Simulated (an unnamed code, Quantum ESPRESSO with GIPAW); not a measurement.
# 19F and 13C NMR of CBrF3, calculated, part 2 of 2

The task is to compute the NMR parameters of CBrF3 site by site.

Quantum ESPRESSO with GIPAW; PBEsol.

So far. Step 3 (Magnetic response): In this run the largest span among the lighter atoms is that of F(3) (site symmetry 1), with principal values 85.1, 89.8 and 259.8 ppm. On Br the most shielded direction lies along its short bond to C: a field along the bond can't mix the bonding orbital with those across it, so the paramagnetic term is smallest there.

**4. Quadrupolar couplings**

Level of this step: DFT, PBEsol, plane-wave PAW, default files, scalar-relativistic, field gradients (unnamed code).

81Br has a quadrupole moment, which couples to the field gradient and broadens the lines. The gradient is a property of the ground-state density and needs no response; it is taken from a second code that counts the whole PAW charge. C_Q = eQV_zz/h, with Q = 0.2579 barn for 81Br.

This step: DFT, PBEsol, plane-wave PAW, default files (PAW set soft_2), scalar-relativistic, field gradients (unnamed code), on the same atoms.

Contents of input.yaml:

```yaml
crystal:
  lattice:
    - [7.9616, 0.0, 0.0]
    - [0.0, 5.8533, 0.0]
    - [-3.0148630402, 0.0, 7.5675568613]
  atoms:
    - { symbol: Br, position: [0.6411501313, 0.6083146235, 0.2382658847] }
    - { symbol: Br, position: [0.3588498687, 0.1083146235, 0.2617341153] }
    - { symbol: Br, position: [0.3588498687, 0.3916853765, 0.7617341153] }
    - { symbol: Br, position: [0.6411501313, 0.8916853765, 0.7382658847] }
    - { symbol: F, position: [0.8242014665, 0.4503402624, 0.0397904184] }
    - { symbol: F, position: [0.1757985335, 0.9503402624, 0.4602095816] }
    - { symbol: F, position: [0.1757985335, 0.5496597376, 0.9602095816] }
    - { symbol: F, position: [0.8242014665, 0.0496597376, 0.5397904184] }
    - { symbol: F, position: [0.7221432958, 0.1820348798, 0.1618724629] }
    - { symbol: F, position: [0.2778567042, 0.6820348798, 0.3381275371] }
    - { symbol: F, position: [0.2778567042, 0.8179651202, 0.8381275371] }
    - { symbol: F, position: [0.7221432958, 0.3179651202, 0.6618724629] }
    - { symbol: F, position: [0.9571860069, 0.3805852459, 0.3202198001] }
    - { symbol: F, position: [0.0428139931, 0.8805852459, 0.1797801999] }
    - { symbol: F, position: [0.0428139931, 0.6194147541, 0.6797801999] }
    - { symbol: F, position: [0.9571860069, 0.1194147541, 0.8202198001] }
    - { symbol: C, position: [0.7971494669, 0.3900863231, 0.1862746096] }
    - { symbol: C, position: [0.2028505331, 0.8900863231, 0.3137253904] }
    - { symbol: C, position: [0.2028505331, 0.6099136769, 0.8137253904] }
    - { symbol: C, position: [0.7971494669, 0.1099136769, 0.6862746096] }
kpoints:
  mp_grid: { grid: [3, 3, 3] }
scf:
  occupations: { method: fixed }
hamiltonian:
  xc: pbesol
  pseudopotentials: { kind: paw, frozen_core: stored }
output:
  forces: false
  stress: false
  efg: { quadrupole_moments_barn: { Br: 0.2579 } }
```

On the command line:

```bash
> dft run input.yaml --threads 8 --pin off --max-ram 16384MiB --backend cpu --events-out ev --progress --plain --runs-dir out
```

The program printed:

```text
[... set-up, SCF cycles and energies left out ...]
--- PAW observables at the nuclei: V_zz in 10²¹ V/m², potentials from the cell's mean, atoms counted from 1 ---
  atom   1  Br V_zz =   +78.336031   η = 0.0229   by run symmetry: allowed   C_q = +488.5030 MHz
  atom   2  Br V_zz =   +78.336031   η = 0.0229   by run symmetry: allowed   C_q = +488.5030 MHz
  atom   3  Br V_zz =   +78.336031   η = 0.0229   by run symmetry: allowed   C_q = +488.5030 MHz
  atom   4  Br V_zz =   +78.336031   η = 0.0229   by run symmetry: allowed   C_q = +488.5030 MHz
  atom   5  F  V_zz =   +27.828450   η = 0.0108   by run symmetry: allowed
  atom   6  F  V_zz =   +27.828450   η = 0.0108   by run symmetry: allowed
  atom   7  F  V_zz =   +27.828450   η = 0.0108   by run symmetry: allowed
  atom   8  F  V_zz =   +27.828450   η = 0.0108   by run symmetry: allowed
  atom   9  F  V_zz =   +27.825438   η = 0.0143   by run symmetry: allowed
  atom  10  F  V_zz =   +27.825438   η = 0.0143   by run symmetry: allowed
  atom  11  F  V_zz =   +27.825438   η = 0.0143   by run symmetry: allowed
  atom  12  F  V_zz =   +27.825438   η = 0.0143   by run symmetry: allowed
  atom  13  F  V_zz =   +27.843987   η = 0.0126   by run symmetry: allowed
  atom  14  F  V_zz =   +27.843987   η = 0.0126   by run symmetry: allowed
  atom  15  F  V_zz =   +27.843987   η = 0.0126   by run symmetry: allowed
  atom  16  F  V_zz =   +27.843987   η = 0.0126   by run symmetry: allowed
  atom  17  C  V_zz =    -1.650010   η = 0.0131   by run symmetry: allowed
  atom  18  C  V_zz =    -1.650010   η = 0.0131   by run symmetry: allowed
  atom  19  C  V_zz =    -1.650010   η = 0.0131   by run symmetry: allowed
  atom  20  C  V_zz =    -1.650010   η = 0.0131   by run symmetry: allowed
[the lines on potentials at the nuclei are left out]
```

Wall time 4.8 s (8 threads of Arm Neoverse N1, shared host); peak memory 1.4 GiB; 31 s of CPU time.

The coupling of 81Br on Br (spin 3/2, C_Q 488.50 MHz) is strong: ν_Q = 3C_Q/[2I(2I−1)] reaches 225 % of the Zeeman splitting at 9.4 T. Second-order theory fails there; such lines are recorded static at high field, or by NQR.

**5. NMR parameters by site**

Covalently bonded atoms count as neighbours within 1.18 times the sum of their radii. Otherwise a cation's neighbours lie within 1.2 times its shortest bond (1.3 for large cations, each anion's radius taken off where they differ), and an anion's are the cations that count it.

| site | atom no. | atoms in cell | surroundings | bonds (Å) | σ_iso (ppm) | C_Q (MHz) | η_Q |
| --- | --- | --- | --- | --- | --- | --- | --- |
| Br | 1 | 4 | bound to C | 1.935 | 1456 | 488.5 | 0.02 |
| F(1) | 5 | 4 | bound to C | 1.336 | 144.5 | - | - |
| F(2) | 9 | 4 | bound to C | 1.338 | 140.7 | - | - |
| F(3) | 13 | 4 | bound to C | 1.337 | 144.9 | - | - |
| C | 17 | 4 | CF3Br | 1.34 to 1.93 | 15.1 | - | - |

The 3 F sites spread over 4.2 ppm in shielding, from F(2) (least shielded) to F(3).

Simulated spectrum: 19F MAS at 40 kHz, 7.05 T (282.5 MHz), lines broadened by 2 ppm; the axis counts ppm from the isotropic position of F(3), as −Δσ; rigid lattice, with dipolar and J couplings left out. Its lines over 1.5 % of the strongest:

| offset (ppm) | area |
| --- | --- |
| 145.8 | 0.02 |
| 141.8 | 0.05 |
| 4.2 | 0.50 |
| 0.2 | 1.00 |
| -137.3 | 0.02 |
| -141.4 | 0.04 |

Spinning sidebands lie 141.6 ppm apart.

At this broadening the 3 sites give 2 resolved isotropic lines.

**6. Result**

Each row names what was changed: another cutoff tests the basis.

Changes of σ_iso (ppm) against the run above (PBEsol, cutoffs 65 and 390 Ry, mesh 2×3×2).

| run | f-sum miss | Br | F(1) | F(2) | F(3) | C |
| --- | --- | --- | --- | --- | --- | --- |
| cutoffs 75 and 450 Ry | 0.0035 | -1.4 | -0.1 | -0.1 | -0.1 | -0.2 |

**7. What came out**

```json
{
  "19F shielding without shape term": "140.7, 144.5, 144.9 ppm",
  "13C shielding without shape term": "15.1 ppm",
  "81Br shielding without shape term": "1456 ppm",
  "81Br size of C_Q": "488.50 MHz"
}
```

In words: 19F has 3 sites, in the ratio 1:1:1: F(2) (bound to C) at a shielding of 140.7, F(1) (bound to C) at a shielding of 144.5 and F(3) (bound to C) at a shielding of 144.9 ppm, shape term left out. A shift needs a reference, δ = σ_ref − σ, fixed on measured compounds; for 19F of this kind at this level too few were at hand, or they scattered too widely about a line, so none is given. Going to cutoffs 75 and 450 Ry changes no isotropic shielding by more than 1.4 ppm, a first measure of the error left in that respect. A finer mesh was not carried through on these files. This build of gipaw.x prints that it is not audited and that its numbers are no references by themselves. It also reports spline_ps as false although the input sets it; why was not traced. The field gradients use PAW files made for PBE.

[Banner, clock, file and message-heading lines were taken out of the pw.x and gipaw.x logs.]

[Logs are printed without paths, hosts, clocks, repeated set-up lines and the standing remarks that a program may print on its own settings, such as how far it seeks lower states.]

[Hosts, paths, dates, database ids (printed as entryN), source tags and the programs' standing remarks are cut or masked in the printed files.]

[Where no reference line passes its bar on scatter, no shift is given, so a measured shift of this compound may stand uncompared.]

[This study's Quantum ESPRESSO runs used a patched development version (8.0dev).]
